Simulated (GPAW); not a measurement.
**GaS (P6_3/mmc): changed settings of a GW run in GPAW**

A base run on GaS (P6_3/mmc), then changed inputs.

Calculated with GPAW 26.7.0; LDA and many-body steps on it, plane waves.

## 1. Set-up

Symmetry: P6_3/mmc, No. 194, hexagonal system. Conventional cell: a = 3.585 Å, b = 3.585 Å, c = 15.500 Å, α = 90.00°, β = 90.00°, γ = 120.00°. Nearest to Ga lie 3 S at 2.34 Å and 1 Ga at 2.48 Å. S has 3 Ga at 2.34 Å nearest. Farther neighbours and most contacts between anions are not listed.

As a file:

```
Ga S
1.0
     3.58500    0.00000    0.00000
    -1.79250    3.10470    0.00000
     0.00000    0.00000   15.50000
Ga S
4 4
Cartesian
  0.0000 2.0698 2.6350
  1.7925 1.0349 10.3850
  0.0000 2.0698 5.1150
  1.7925 1.0349 12.8650
  0.0000 2.0698 9.3000
  1.7925 1.0349 1.5500
  0.0000 2.0698 13.9500
  1.7925 1.0349 6.2000
```

The cell and positions come from the Crystallography Open Database and are kept as given unless a step says otherwise.

## 2. Base

This step: GPAW 26.7.0; G0W0 on LDA, plane waves, PAW.

G0W0 replaces the xc potential by the self-energy, built once from these orbitals. Only a window of levels is corrected, while the sums run over the empty bands that the input names.

run.py reads:

```python
import json
import numpy as np
from gpaw.mpi import world
from gpaw.response.g0w0 import G0W0

gw = G0W0('full.gpw',
    filename='gw',
    kpts=[0],
    bands=(16, 20),
    ecut=50,
    nbands=138,
    integrate_gamma='WS',
    mpa={'npoles': 4, 'wrange': [0, 40], 'varpi': 20.0, 'eta0': 0.01, 'eta_rest': 1.0, 'alpha': 1})
gw.calculate()
res = {mode: {k: v for k, v in r.items() if k != 'sigma_eskwn'}
       for mode, r in gw.all_results.items()}

if world.rank == 0:
    with open('result.json', 'w') as f:
        json.dump(res, f, default=lambda x: x.tolist())
```

Run with:

```
$ mpirun -n 4 gpaw python run.py
```

Numbers of over 12 decimals in the logs are rounded to 6 here.

Log:

```text
Using integrator: PointIntegrator
FrequencyGridDescriptor(from 0.000+0.010j to 40.000+20.000j eV, 8 points)
Nonperiodic BCs:  [False False False]
Using integrator: PointIntegrator
FrequencyGridDescriptor(from 0.000+0.010j to 40.000+20.000j eV, 8 points)
Nonperiodic BCs:  [False False False]
  ___  _ _ _
 |   || | | |
 | | || | | |
 |__ ||_____|
 |___|

BZ k-points: Symmetries present (total): 12

  [... matrices ...]
9 k-points: 3 x 3 x 1 Monkhorst-Pack grid
3 k-points in the irreducible part of the Brillouin zone
       k-points in crystal coordinates                weights
   0:     0.00000000    0.00000000    0.00000000          1/9
   1:     0.33333333    0.00000000    0.00000000          6/9
   2:     0.33333333    0.33333333    0.00000000          2/9

Distributing spins, k-points and bands (1 x 1 x 4) over 4 processes
Number of blocks: 1

Quasi particle states:
k-points (IBZ indices): [0]
Band range: (16, 20)
  [... matrices ...]
Computational parameters:
Plane wave cut-off: 50 eV
Number of bands: 138
Coulomb cutoff: None
Broadening: 0.1 eV

fxc modes: GW
Kernel: RPA
Using multipole approximation:
  Number of poles: 4
  Energy range: Re(E[-1]) = 1.470 Hartree
  Imaginary range: Im(E[-1]) = 0.735 Hartree
  Imaginary shift: Im(E[1]) = 0.037 Hartree
  Imaginary Origin shift: Im(E[0])= 0.000 Hartree
Summing all q:

Calculating screened Coulomb potential
No Coulomb truncation
FrequencyGridDescriptor(from 0.000+0.010j to 40.000+20.000j eV, 8 points)
Removing empty qpoint cache files...

Calculating chi0 body with:
    Ground state adapter containing:
    Number of spins: 1
    Number of kpoints: 9
    Number of irreducible kpoints: 3
    Number of completely occupied states: 18
    Number of partially occupied states: 18
    Occupied states memory: 7.119140625 M / cpu

    Linear response parametrization:
    q_c: [0.0, 0.0, 0.0]
    Number of frequency points: 8
    Planewave cutoff: 50.0
    Number of bands: 138
    Number of planewaves: 137
    Broadening (eta): 1e-06
    comm.size: 4
    kncomm.size: 4
    blockcomm.size: 1

    Memory estimate of potentially large arrays:
        chi0_wGG: 2.291138 M / cpu
Integrating chi0 body.

Symmetries of q_c:
    Direct symmetries (Uq -> q): 12
    Indirect symmetries (TUq -> q): 0
In total 12 allowed symmetries.

  [... matrices ...]
3 groups of equivalent kpoints. 66.666667% reduction.

Integral kind: response function
Integrating chi0 head and wings.

Symmetries of q_c:
    Direct symmetries (Uq -> q): 12
    Indirect symmetries (TUq -> q): 0
In total 12 allowed symmetries.

  [... matrices ...]
3 groups of equivalent kpoints. 66.666667% reduction.

Integral kind: response function wings

Calculating chi0 body with:
    Ground state adapter containing:
    Number of spins: 1
    Number of kpoints: 9
    Number of irreducible kpoints: 3
    Number of completely occupied states: 18
    Number of partially occupied states: 18
    Occupied states memory: 7.119140625 M / cpu

[... the further q-points ...]

Results:
f:      Occupation numbers
eps:     KS-eigenvalues [eV]
vxc:     KS vxc [eV]
exx:     Exact exchange [eV]
sigma:   Self-energies [eV]
dsigma:  Self-energy derivatives
Z:       Renormalization factors
qp:      QP-energies [eV]

k-point 0 (0): (0.000, 0.000, 0.000)                GW
band       f     eps     vxc     exx   sigma  dsigma       Z      qp
                                                                   GW
  16   1.000   2.797 -16.338 -19.030   2.642  -0.312   0.762   2.759
  17   1.000   4.257 -15.489 -17.128   1.756  -0.295   0.772   4.347
  18   0.000   5.683 -15.242 -10.207  -3.266  -0.266   0.790   7.081
  19   0.000   6.430 -15.482 -10.293  -3.376  -0.279   0.782   7.846
```

Elapsed: 12 s, on 4 MPI ranks of Arm Neoverse V2, shared host; peak memory 1.3 GiB; 47 s of CPU time.

Numbers from this step:

```
G0W0 gap on the points computed              : 2.733 eV
least direct G0W0 gap on the computed points : 2.733 eV
Z at the valence top                         : 0.7725
Z at the conduction bottom                   : 0.7901
starting gap on the mesh                     : 1.426 eV
k of the valence top                         : 0, 0, 0
k of the conduction bottom                   : 0, 0, 0
```

The gap on the mesh goes from 1.43 eV to 2.73 eV, a correction of +1.31 eV.

## 3. Number of poles

run.py, as its differences from that of step 2:

```diff
@@ -12,3 +12,3 @@
     integrate_gamma='WS',
-    mpa={'npoles': 4, 'wrange': [0, 40], 'varpi': 20.0, 'eta0': 0.01, 'eta_rest': 1.0, 'alpha': 1})
+    mpa={'npoles': 3, 'wrange': [0, 60], 'varpi': 20.0, 'eta0': 0.01, 'eta_rest': 1.0, 'alpha': 1})
 gw.calculate()
```

Run with:

```
$ mpirun -n 4 gpaw python run.py
```

Log:

```text
Using integrator: PointIntegrator
FrequencyGridDescriptor(from 0.000+0.010j to 60.000+20.000j eV, 6 points)
Nonperiodic BCs:  [False False False]
Using integrator: PointIntegrator
FrequencyGridDescriptor(from 0.000+0.010j to 60.000+20.000j eV, 6 points)
Nonperiodic BCs:  [False False False]
  ___  _ _ _
 |   || | | |
 | | || | | |
 |__ ||_____|
 |___|

BZ k-points: Symmetries present (total): 12

  [... matrices ...]
9 k-points: 3 x 3 x 1 Monkhorst-Pack grid
3 k-points in the irreducible part of the Brillouin zone
       k-points in crystal coordinates                weights
   0:     0.00000000    0.00000000    0.00000000          1/9
   1:     0.33333333    0.00000000    0.00000000          6/9
   2:     0.33333333    0.33333333    0.00000000          2/9

Distributing spins, k-points and bands (1 x 1 x 4) over 4 processes
Number of blocks: 1

Quasi particle states:
k-points (IBZ indices): [0]
Band range: (16, 20)
  [... matrices ...]
Computational parameters:
Plane wave cut-off: 50 eV
Number of bands: 138
Coulomb cutoff: None
Broadening: 0.1 eV

fxc modes: GW
Kernel: RPA
Using multipole approximation:
  Number of poles: 3
  Energy range: Re(E[-1]) = 2.205 Hartree
  Imaginary range: Im(E[-1]) = 0.735 Hartree
  Imaginary shift: Im(E[1]) = 0.037 Hartree
  Imaginary Origin shift: Im(E[0])= 0.000 Hartree
Summing all q:

Calculating screened Coulomb potential
No Coulomb truncation
FrequencyGridDescriptor(from 0.000+0.010j to 60.000+20.000j eV, 6 points)
Removing empty qpoint cache files...

Calculating chi0 body with:
    Ground state adapter containing:
    Number of spins: 1
    Number of kpoints: 9
    Number of irreducible kpoints: 3
    Number of completely occupied states: 18
    Number of partially occupied states: 18
    Occupied states memory: 7.119140625 M / cpu

    Linear response parametrization:
    q_c: [0.0, 0.0, 0.0]
    Number of frequency points: 6
    Planewave cutoff: 50.0
    Number of bands: 138
    Number of planewaves: 137
    Broadening (eta): 1e-06
    comm.size: 4
    kncomm.size: 4
    blockcomm.size: 1

    Memory estimate of potentially large arrays:
        chi0_wGG: 1.718353 M / cpu
Integrating chi0 body.

Symmetries of q_c:
    Direct symmetries (Uq -> q): 12
    Indirect symmetries (TUq -> q): 0
In total 12 allowed symmetries.

  [... matrices ...]
3 groups of equivalent kpoints. 66.666667% reduction.

Integral kind: response function
Integrating chi0 head and wings.

Symmetries of q_c:
    Direct symmetries (Uq -> q): 12
    Indirect symmetries (TUq -> q): 0
In total 12 allowed symmetries.

  [... matrices ...]
3 groups of equivalent kpoints. 66.666667% reduction.

Integral kind: response function wings

Calculating chi0 body with:
    Ground state adapter containing:
    Number of spins: 1
    Number of kpoints: 9
    Number of irreducible kpoints: 3
    Number of completely occupied states: 18
    Number of partially occupied states: 18
    Occupied states memory: 7.119140625 M / cpu

[... the further q-points ...]

Results:
f:      Occupation numbers
eps:     KS-eigenvalues [eV]
vxc:     KS vxc [eV]
exx:     Exact exchange [eV]
sigma:   Self-energies [eV]
dsigma:  Self-energy derivatives
Z:       Renormalization factors
qp:      QP-energies [eV]

k-point 0 (0): (0.000, 0.000, 0.000)                GW
band       f     eps     vxc     exx   sigma  dsigma       Z      qp
                                                                   GW
  16   1.000   2.797 -16.338 -19.030   2.645  -0.303   0.767   2.761
  17   1.000   4.257 -15.489 -17.128   1.755  -0.288   0.776   4.347
  18   0.000   5.683 -15.242 -10.207  -3.275  -0.260   0.794   7.080
  19   0.000   6.430 -15.482 -10.293  -3.380  -0.272   0.786   7.851
```

The job ended after 11 s (4 MPI ranks; peak memory 1.3 GiB).

Numbers from this step:

```
G0W0 gap on the points computed              : 2.733 eV
least direct G0W0 gap on the computed points : 2.733 eV
Z at the valence top                         : 0.7762
Z at the conduction bottom                   : 0.7935
starting gap on the mesh                     : 1.426 eV
k of the valence top                         : 0, 0, 0
k of the conduction bottom                   : 0, 0, 0
```

Against G0W0 in GPAW (3×3×1 mesh, 138 bands, screening to 50 eV, multipole), the gap moves by +0.000 eV.

## 4. Side by side

Times are wall times on 4 MPI ranks of Arm Neoverse V2, shared host, good to a factor of about two.

| run | mesh | bands | screening cutoff (eV) | DFT gap (eV) | gap on the mesh (eV) | direct (eV) | time |
| --- | --- | --- | --- | --- | --- | --- | --- |
| base | 3×3×1 | 138 | 50 | 1.426 | 2.733 | 2.733 | 12 s |
| number of poles | 3×3×1 | 138 | 50 | 1.426 | 2.733 | 2.733 | 11 s |

## 5. What came out

```yaml
base: 2.733 eV
number_of_poles: 2.733 eV
known_limits: not at the basis limit; no spin-orbit coupling; coarse k mesh
```

Number of poles: no change against base. Bands and cutoff are finite, so the gap is not at the basis limit. The miss can reach some tenths of an eV and take either sign; the mesh is an error of its own. These stock PAW sets were not made for GW; the filled d or f shell of Ga lies in the frozen core, which bears on start and correction. In the G0W0 runs levels were corrected at 1 k point alone, so a gap called «on the mesh» is the least over those, and an edge elsewhere would be missed. The 3×3×1 mesh is coarse for this cell, which bears on the long-range parts of exchange and screening. The many-body steps are scalar-relativistic: spin-orbit coupling is not in them.

[Paths, hosts, dates, memory and timing lines, banners, echoed tables and standing remarks are left out of the program output.]

[Logs are printed without paths, hosts, clocks, repeated set-up lines and the standing remarks that a program may print on its own settings, such as how far it seeks lower states.]

[Runs of the session that timed out or met a known fault of the program may be left out.]

[Hosts, paths, dates, database ids (printed as entryN), source tags and the programs' standing remarks are cut or masked in the printed files.]
